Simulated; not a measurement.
**SnS2 (Berndtite-2T, P-3m1): phonons up a ladder of methods**

Aim: how much do the phonons of SnS2 (Berndtite-2T, P-3m1) hang on the functional and the potentials, and what does each cost?

Main program and level: unnamed code; DFT PBEsol, scalar-relativistic, plane waves, PAW; PAW set soft_1, in the first sound run; inputs show where later runs differ.

**Measured values to reproduce.**

For SnS2, 2H-SnS2 (trigonal, CdI2 type) (bulk 2H-SnS2 from literature), “Low-Frequency Raman Spectroscopy of Few-Layer 2H-SnS2” (2018, arxiv:1807.02214) quotes earlier work: Raman mode (Eg, bulk) 205.5 cm⁻¹ [literature value quoted in the introduction]; Raman mode (A1g, bulk) 315 cm⁻¹ [literature value quoted in the introduction].

Most raw output is cut from this account.

The database entry behind the starting cell differs from later determinations by our own check (c about 0.5 % short), so it need not match the best structure at ambient conditions.

In doubt: the program warns that the response may not be converged on this k-mesh (steps 4, 6, 8), which bears on the force constants and all frequencies.

**1. The structure**

Symmetry: P-3m1, No. 164, trigonal system. Conventional cell: a = 3.639 Å, b = 3.639 Å, c = 5.868 Å, α = 90.00°, β = 90.00°, γ = 120.00°. Sn has 6 S at 2.56 Å nearest. Nearest to S lie 3 Sn at 2.56 Å. Farther neighbours and most contacts between anions are not listed.

**2. Relaxation**

Harmonic phonons are second derivatives at a point where the forces vanish, and they are wanted at zero stress, so atoms and cell are relaxed first.

input.yaml

```yaml
crystal:
  lattice:
    - [3.639, 0.0, 0.0]
    - [-1.8195, 3.1514664444, 0.0]
    - [0.0, 0.0, 5.868]
  atoms:
    - { symbol: Sn, position: [0.0, 0.0, 0.0] }
    - { symbol: S, position: [0.3333333333, 0.6666666667, 0.25] }
    - { symbol: S, position: [0.6666666667, 0.3333333333, 0.75] }
kpoints:
  mp_grid: { grid: [9, 9, 4] }
hamiltonian:
  xc: pbesol
  pseudopotentials: { kind: paw, paw: { folder: soft_1 }, xc_functional: pbe }
scf:
  occupations: { method: gaussian, width: 0.02 }
output:
  forces: true
  stress: true
  eigenvalues: true
  write_density: true
  write_potential: true
  elf: true
  volumetric_format: npy
relax:
  adjacent_minimum: "off"
  f_tol: 0.005
  max_steps: 80
  cell: { stress_tol: 0.05 }
```

Command:

```sh
dft run input.yaml --threads 4 --pin off --max-ram 16384MiB --backend cpu --events-out ev --progress --plain --runs-dir out
```

Elapsed: 3.1 s, on 4 threads of Intel Xeon 6975P-C (Granite Rapids), shared host; peak memory 0.46 GiB.

Relaxation path:

```csv
step,energy less that of the first step (eV),largest force component (eV/Å),pressure (GPa),volume (Å³)
1,0.0000,0.0997,1.16,67.30
2,-0.0038,0.0167,-0.35,69.29
3,-0.0049,0.0370,-0.12,69.14
4,-0.0054,0.0004,0.08,69.48
5,-0.0056,0.0039,0.05,69.87
6,-0.0056,0.0007,0.01,70.02
7*,-0.0059,0.0007,0.01,70.02
```

Relaxation steps marked * repeat the geometry before them on a plane-wave basis chosen anew for their cell, so energy and pressure can jump there.

The run keeps the 12 symmetry operations that it works with, so distortions that break them were not tested.

```csv
"conventional cell, symmetrised",before,after,change
a (Å),3.639,3.651,+0.3 %
b (Å),3.639,3.651,+0.3 %
c (Å),5.868,6.066,+3.4 %
volume (Å³/atom),22.43,23.34,+4.1 %
```

The atoms that moved most (Å, as changes of fractional coordinates times the final cell):

```
atom     dx     dy      dz  length
  S2  0.000  0.000  -0.043   0.043
  S3  0.000  0.000   0.043   0.043
```

The relaxed structure:

```cif
data_structure
_symmetry_space_group_name_H-M 'P 1'
_symmetry_Int_Tables_number 1
_cell_length_a 3.6509
_cell_length_b 3.6509
_cell_length_c 6.0662
_cell_angle_alpha 90.000
_cell_angle_beta 90.000
_cell_angle_gamma 120.000
_cell_volume 70.02
loop_
_atom_site_label
_atom_site_type_symbol
_atom_site_fract_x
_atom_site_fract_y
_atom_site_fract_z
_atom_site_occupancy
Sn1 Sn 0.00000 0.00000 0.00000 1
S2 S 0.33333 0.66667 0.24296 1
S3 S 0.66667 0.33333 0.75704 1
```

This step gave:

| Quantity | Value |
| --- | --- |
| pressure | 0.009788 GPa |
| gap on the k-mesh | 1.467 eV |
| volume per atom | 23.34 Å³ |
| direct gap on mesh | 1.800 eV |

Valence density in the ac plane at fractional y = 0.000, with atoms of Sn within 0.2 Å of it. It is the smooth field of the valence electrons, not physical close to the nuclei.

Values in e/Å³, 23 rows by 14 columns, each cell a mean:
```
10  8  4  1  0  0  0  0  0  0  0  2  5  8
 6  4  2  1  0  0  0  0  0  0  0  1  2  5
 2  1  1  0  0  0  0  0  0  0  0  0  1  2
 0  0  0  0  0  0  0  0  0  0  0  0  0  0
 0  0  0  0  0  0  0  0  0  0  0  0  0  0
 0  0  0  0  0  0  0  0  0  0  0  0  0  0
 0  0  0  0  0  0  0  0  0  0  0  0  0  0
 0  0  0  0  0  0  0  0  0  0  0  0  0  0
 0  0  0  0  0  0  0  0  0  0  0  0  0  0
 0  0  0  0  0  0  0  0  0  0  0  0  0  0
 0  0  0  0  0  0  0  0  0  0  0  0  0  0
 0  0  0  0  0  0  0  0  0  0  0  0  0  0
 0  0  0  0  0  0  0  0  0  0  0  0  0  0
 0  0  0  0  0  0  0  0  0  0  0  0  0  0
 0  0  0  0  0  0  0  0  0  0  0  0  0  0
 0  0  0  0  0  0  0  0  0  0  0  0  0  0
 0  0  0  0  0  0  0  0  0  0  0  0  0  0
 0  0  0  0  0  0  0  0  0  0  0  0  0  0
 0  0  0  0  0  0  0  0  0  0  0  0  0  0
 1  1  0  0  0  0  0  0  0  0  0  0  1  1
 5  3  2  1  0  0  0  0  0  0  0  1  2  4
 9  7  3  1  0  0  0  0  0  0  0  1  4  8
12  9  5  1  0  0  0  0  0  0  0  2  6 10
```
Columns run along a (3.7 Å), rows up along c (6.1 Å). Atoms in or near the plane, at fractional coordinates: Sn at (0.00, 0.00).

ELF in the ac plane at fractional y = 0.000, with atoms of Sn within 0.2 Å of it. It is the smooth field of the valence electrons, not physical close to the nuclei.

Ten even steps from '0' (0.00) to '9' (0.76), each cell a mean:
```
00133322233200
01233444443320
22334666654332
33346888876333
22357899986432
11247999986321
00146899986310
00135899975200
00014677753100
00001233321000
00000000000000
00000000000000
00001122211000
00013566642100
00025799874200
00136899986210
11247999986321
22357899986422
23346889886432
23335677765333
01233444443321
00133322233210
00023221223200
```
Columns run along a (3.7 Å), rows up along c (6.1 Å). Atoms in or near the plane, at fractional coordinates: Sn at (0.00, 0.00).

Electrostatic potential energy in the ac plane at fractional y = 0.000, with atoms of Sn within 0.2 Å of it. With pseudopotentials it is smooth inside the atoms' cores, unlike the true potential.

Ten even steps from '_' (-23 eV) to '@' (12 eV), each cell a mean:
```
@@##..__++##%%%%%%##==__--%%
==::__::**%%%%%%%%##**..__--
____::++##%%%%%%%%%%##==..__
==++**##%%%%%%%%%%%%%%##**==
####%%%%%%%%%%##%%%%%%%%%%##
%%%%@@@@%%%%####%%%%%%@@%%%%
@@@@@@@@@@%%%%%%%%%%@@@@@@@@
@@@@@@@@@@@@%%%%@@@@@@@@@@@@
@@@@@@@@@@@@@@@@@@@@@@@@@@@@
@@@@@@@@@@@@@@@@@@@@@@@@@@@@
@@@@@@@@@@@@@@@@@@@@@@@@@@@@
@@@@@@@@@@@@@@@@@@@@@@@@@@@@
@@@@@@@@@@@@@@@@@@@@@@@@@@@@
@@@@@@@@@@@@@@@@@@@@@@@@@@@@
@@@@@@@@@@@@@@@@@@@@@@@@@@@@
@@@@@@@@@@%%%%%%%%@@@@@@@@@@
@@@@@@@@%%%%%%##%%%%@@@@@@@@
##%%%%%%%%%%####%%%%%%%%%%%%
++++####%%%%%%%%%%%%%%##**++
__..--**##%%%%%%%%%%##++::__
::..__--**%%%%%%%%%%**::__..
@@**....++##%%%%%%##==__::##
@@@@--__++##%%%%%%##==__==@@
```
Columns run along a (3.7 Å; values clipped at the 3rd and 97th percentile), rows up along c (6.1 Å). Atoms in or near the plane, at fractional coordinates: Sn at (0.00, 0.00).

In this step the volume went from 22.43 to 23.34 Å³/atom.

**3. Relaxing to small forces for the phonons, k-mesh 9×9×4**

Phonons need a cell at rest on their own settings, so the relaxation is repeated with tight tolerances on forces and stress, using the mesh and the filling of the phonon run that follows.

input.yaml, the sections that differ from step 2:

```yaml
crystal:
  lattice:
    - [3.6508985092, 0.0, 0.0]
    - [-1.8254492546, 3.1617708556, 0.0]
    - [0.0, 0.0, 6.0662458575]
  atoms:
    - { symbol: Sn, position: [0.0, 0.0, 0.0] }
    - { symbol: S, position: [0.3333333333, 0.6666666667, 0.2429611118] }
    - { symbol: S, position: [0.6666666667, 0.3333333333, 0.7570388882] }
scf:
  occupations: { method: fixed }
output:
  forces: true
  stress: true
  eigenvalues: true
relax:
  adjacent_minimum: "off"
  f_tol: 0.001
  max_steps: 60
  cell: { stress_tol: 0.01 }
# kpoints, hamiltonian: as in step 2
```

Elapsed: 1.5 s, on 4 threads; peak memory 0.45 GiB.

Little changed from the start: no atom moved by 0.005 Å and no cell edge by 0.1 %.

Numbers from this step:

```yaml
pressure: -0.001909 GPa
gap_on_the_k_mesh: 1.468 eV
volume_per_atom: 23.35 Å³
```

The largest force component left is 0.092 meV/Å and the pressure is -0.002 GPa, within the tolerances set. The cell now holds 23.35 Å³/atom.

**4. A first phonon run**

The phonons are first tried on the mesh that the gap suggested.

input.yaml, the sections that differ from step 3:

```yaml
crystal:
  lattice:
    - [3.6511339377, 0.0, 0.0]
    - [-1.8255669688, 3.1619747427, 0.0]
    - [0.0, 0.0, 6.0675352681]
  atoms:
    - { symbol: Sn, position: [0.0, 0.0, 0.0] }
    - { symbol: S, position: [0.3333333333, 0.6666666667, 0.2429093971] }
    - { symbol: S, position: [0.6666666667, 0.3333333333, 0.7570906029] }
output:
  eigenvalues: true
phonons:
  method: dfpt
  dielectric: true
  rigid_motions: translations
  raman: true
# kpoints, hamiltonian, scf: as in step 3
# relax: removed
```

The job ended after 2.6 min (4 threads; peak memory 2.5 GiB).

This step gave:

```
sum-rule residual before enforcement                    : 6.02e-5 eV/Å²
miss of the charge sum rule                             : 0.01194 e
estimated error of the dielectric tensor                : 0.04322
estimated error of the Born charges                     : 0.05376 e
point group                                             : -3m
highest optical mode at the zone centre (no LO-TO term) : 339.0 cm⁻¹
lowest optical zone-centre mode                         : 200 cm⁻¹
mean high-frequency dielectric constant                 : 7.477
largest Born charge (third of the trace)                : 3.811 e
mean static dielectric constant                         : 14.07
top of the zone-centre spectrum with the field          : 351 cm⁻¹
```

The highest optical mode at Γ without the field comes at 339.0 cm⁻¹, but the log warns of the mesh: “the force constants stand on the 9×9×4 k-mesh, whose period is 10.78 times the interband length at k = (0.0000, 0.0000, 0.0000), direct gap 2.000 eV, under 14: take them and everything formed from them as unconverged”.

**5. Relaxing to small forces for the phonons, k-mesh 12×12×6**

The k mesh is raised to 12×12×6 since a zone-centre run on the first mesh warned that it was too coarse for the force constants, and the cell is relaxed again on it.

input.yaml, the sections that differ from step 4:

```yaml
kpoints:
  mp_grid: { grid: [12, 12, 6] }
output:
  forces: true
  stress: true
  eigenvalues: true
  write_density: true
  write_potential: true
  elf: true
  volumetric_format: npy
relax:
  adjacent_minimum: "off"
  f_tol: 0.001
  max_steps: 60
  cell: { stress_tol: 0.01 }
# crystal, hamiltonian, scf: as in step 4
# phonons: removed
```

Elapsed: 2.2 s, on 4 threads; peak memory 0.49 GiB; 8 s of CPU time.

Little changed from the start: no atom moved by 0.005 Å and no cell edge by 0.1 %.

This step gave:

| Quantity | Value |
| --- | --- |
| pressure | -0.002247 GPa |
| gap on the k-mesh | 1.436 eV |
| direct gap on mesh | 1.831 eV |

The largest force component left is 0.17 meV/Å and the pressure is -0.002 GPa, within the tolerances set. The cell now holds 23.35 Å³/atom.

**6. Phonons at this level, k-mesh 12×12×6, task phonons by linear response**

Phonons at the base level, against which the other rungs are read.

input.yaml, the sections that differ from step 5:

```yaml
output:
  eigenvalues: true
phonons:
  method: dfpt
  dielectric: true
  rigid_motions: translations
  raman: true
# crystal, kpoints, hamiltonian, scf: as in step 5
# relax: removed
```

Wall time 2.9 min (4 threads); peak memory 2.7 GiB.

Numbers from this step:

```
sum-rule residual before enforcement           : 6.87e-5 eV/Å²
miss of the charge sum rule                    : 0.01195 e
estimated error of the dielectric tensor       : 0.03675
estimated error of the Born charges            : 0.03948 e
lowest optical zone-centre mode                : 200.1 cm⁻¹
top of the zone-centre spectrum with the field : 351.0 cm⁻¹
```

Without the LO-TO term. Patterns of degenerate modes are one choice out of their space. Modes at Γ, with each element's share of the kinetic energy:

```
mode  frequency (cm⁻¹)  symmetry  Sn %  S %
   1               0.0  acoustic    65   35
   2               0.0  acoustic    65   35
   3               0.0  acoustic    65   35
   4             200.1        Eg     0  100
   5             200.1        Eg     0  100
   6             204.0        Eu    35   65
   7             204.0        Eu    35   65
   8             303.8       A1g     0  100
   9             339.0       A2u    35   65
```

Displacements in mode 5 (200.1 cm⁻¹), the largest set to 1:
```
Sn1  0.00  0.00  0.00
S2  -0.02  1.00  0.00
S3   0.02 -1.00  0.00
```

Displacements in mode 9 (339.0 cm⁻¹), the largest set to 1:
```
Sn1  0.00  0.00  0.54
S2   0.00  0.00 -1.00
S3   0.00  0.00 -1.00
```

Optical modes at the zone centre, without and with the macroscopic field of the longitudinal modes; each column is sorted by frequency, so a row need not hold one and the same mode. Modes with and without the field, by row:

```
rank among optical modes  no field (cm⁻¹)  q along (1, 0, 0) (cm⁻¹)  q along (0, 0, 1) (cm⁻¹)
                       1            200.1                     200.1                     200.1
                       2            200.1                     200.1                     200.1
                       3              204                       204                       204
                       4              204                     299.2                       204
                       5            303.8                     303.8                     303.8
                       6              339                       339                       351
```

High-frequency dielectric tensor:

```
8.41 0.00 0.00
0.00 8.41 0.00
0.00 0.00 5.60
```

Born charge (rows field, columns displacement) (e), principal values of the symmetric part by kind of site:

```csv
atom,atoms with these values,low,middle,high,mean
Sn1,1,1.66,4.89,4.89,3.81
S2,2,-2.44,-2.44,-0.83,-1.91
```

In full for S2:

```
-2.44  0.00  0.00
 0.00 -2.44  0.00
 0.00  0.00 -0.83
```

Transverse modes. Lines of the infrared spectrum (strongest = 100):

```csv
position (cm⁻¹),label,relative intensity
200,Eg,0.0
204,Eu,100
304,A1g,0.0
339,A2u,5.7
```

Activity x (w_L - w)^4 (n + 1)/w, 532 nm, 300 K; the tensors are static ones, while 532 nm light lies above the computed direct gap, where resonance would change the heights; modes without the macroscopic field alone. Lines of the Raman spectrum (strongest = 100):

| position (cm⁻¹) | label | relative intensity |
| --- | --- | --- |
| 200 | Eg | 0.8 |
| 204 | Eu | 0.0 |
| 304 | A1g | 100 |
| 339 | A2u | 0.0 |

The highest optical mode at Γ without the field is now 339.0 cm⁻¹, -0.0 cm⁻¹ against the first mesh.

The log warns of the k mesh: “the force constants stand on the 12×12×6 k-mesh, whose period is 13.79 times the interband length at k = (0.0000, 0.0000, 0.0000), direct gap 2.000 eV, under 14: take them and everything formed from them as unconverged”.

**7. Relaxation at the next level, k-mesh 12×12×6, level LDA, PAW; PAW set soft 1**

LDA is the simplest rung. It overbinds, so a smaller cell is to be expected. The cell is relaxed at this level first, starting from the base cell; the level goes from PBEsol, PAW; PAW set soft_1 to LDA, PAW; PAW set soft_1.

This step: DFT LDA, scalar-relativistic, plane waves, PAW; PAW set soft_1.

input.yaml, the sections that differ from step 6:

```yaml
hamiltonian:
  xc: lda
  pseudopotentials: { kind: paw, paw: { folder: soft_1 }, xc_functional: pbe }
output:
  forces: true
  stress: true
  eigenvalues: true
relax:
  adjacent_minimum: "off"
  f_tol: 0.001
  max_steps: 60
  cell: { stress_tol: 0.01 }
# crystal, kpoints, scf: as in step 6
# phonons: removed
```

Wall time 6.1 s (4 threads); peak memory 0.48 GiB.

Step by step:

| step | energy less that of the first step (eV) | largest force component (eV/Å) | pressure (GPa) | volume (Å³) |
| --- | --- | --- | --- | --- |
| 1 | 0.0000 | 0.1080 | -1.79 | 70.05 |
| 2 | -0.0136 | 0.0385 | 0.63 | 65.85 |
| 3 | -0.0220 | 0.0505 | 0.35 | 65.78 |
| 4 | -0.0242 | 0.0084 | 0.09 | 65.01 |
| 5 | -0.0242 | 0.0030 | -0.03 | 65.17 |
| 6 | -0.0242 | 0.0001 | 0.00 | 65.13 |
| 7* | -0.0235 | 0.0000 | 0.00 | 65.13 |

Relaxation steps marked * repeat the geometry before them on a plane-wave basis chosen anew for their cell, so energy and pressure can jump there.

The run keeps the 12 symmetry operations that it works with, so distortions that break them were not tested.

```csv
"conventional cell, symmetrised",before,after,change
a (Å),3.651,3.632,-0.5 %
b (Å),3.651,3.632,-0.5 %
c (Å),6.068,5.702,-6.0 %
volume (Å³/atom),23.35,21.71,-7.0 %
```

The atoms that moved most (Å, as changes of fractional coordinates times the final cell):

```
atom     dx     dy      dz  length
  S3  0.000  0.000  -0.082   0.082
  S2  0.000  0.000   0.082   0.082
```

Final coordinates:

```cif
data_structure
_symmetry_space_group_name_H-M 'P 1'
_symmetry_Int_Tables_number 1
_cell_length_a 3.6317
_cell_length_b 3.6317
_cell_length_c 5.7023
_cell_angle_alpha 90.000
_cell_angle_beta 90.000
_cell_angle_gamma 120.000
_cell_volume 65.13
loop_
_atom_site_label
_atom_site_type_symbol
_atom_site_fract_x
_atom_site_fract_y
_atom_site_fract_z
_atom_site_occupancy
Sn1 Sn 0.00000 0.00000 0.00000 1
S2 S 0.33333 0.66667 0.25724 1
S3 S 0.66667 0.33333 0.74276 1
```

This step gave:

```
pressure           : -0.004582 GPa
gap on the k-mesh  : 1.048 eV
volume per atom    : 21.71 Å³
direct gap on mesh : 1.576 eV
```

The volume is 21.71 Å³/atom, -7.0 % against the base level.

The cell shrank by 7.0 % in volume. From the first step to the last the energy fell by 0.024 eV, across changes of basis, and the largest move was 0.08 Å (S3 and 1 other atom alike).

**8. Phonons at this level, k-mesh 12×12×6, task phonons by linear response (run 2)**

Phonons at this level's own cell.

input.yaml, the sections that differ from step 7:

```yaml
crystal:
  lattice:
    - [3.6316802394, 0.0, 0.0]
    - [-1.8158401197, 3.1451273457, 0.0]
    - [0.0, 0.0, 5.7022742993]
  atoms:
    - { symbol: Sn, position: [0.0, 0.0, 0.0] }
    - { symbol: S, position: [0.3333333333, 0.6666666667, 0.2572383257] }
    - { symbol: S, position: [0.6666666667, 0.3333333333, 0.7427616743] }
output:
  eigenvalues: true
phonons:
  method: dfpt
  dielectric: true
  rigid_motions: translations
# kpoints, hamiltonian, scf: as in step 7
# relax: removed
```

The job ended after 52 s (4 threads; peak memory 1.9 GiB; 3.3 min of CPU time).

The highest optical mode at the zone centre (no LO-TO term) is 336.1 cm⁻¹, -2.9 cm⁻¹ against the base run, at a volume -7.0 % from the base. Acoustic zeros apart, the lowest mode solved is real, 206 cm⁻¹.

The log warns of the k mesh: “the force constants stand on the 12×12×6 k-mesh, whose period is 11.36 times the interband length at k = (0.0000, 0.0000, 0.0000), direct gap 1.576 eV, under 14: take them and everything formed from them as unconverged”.

[end of part 1 of 2]

[Logs are printed without paths, hosts, clocks, repeated set-up lines and the standing remarks that a program may print on its own settings, such as how far it seeks lower states.]

[Hosts, paths, dates, database ids (printed as entryN), source tags and the programs' standing remarks are cut or masked in the printed files.]
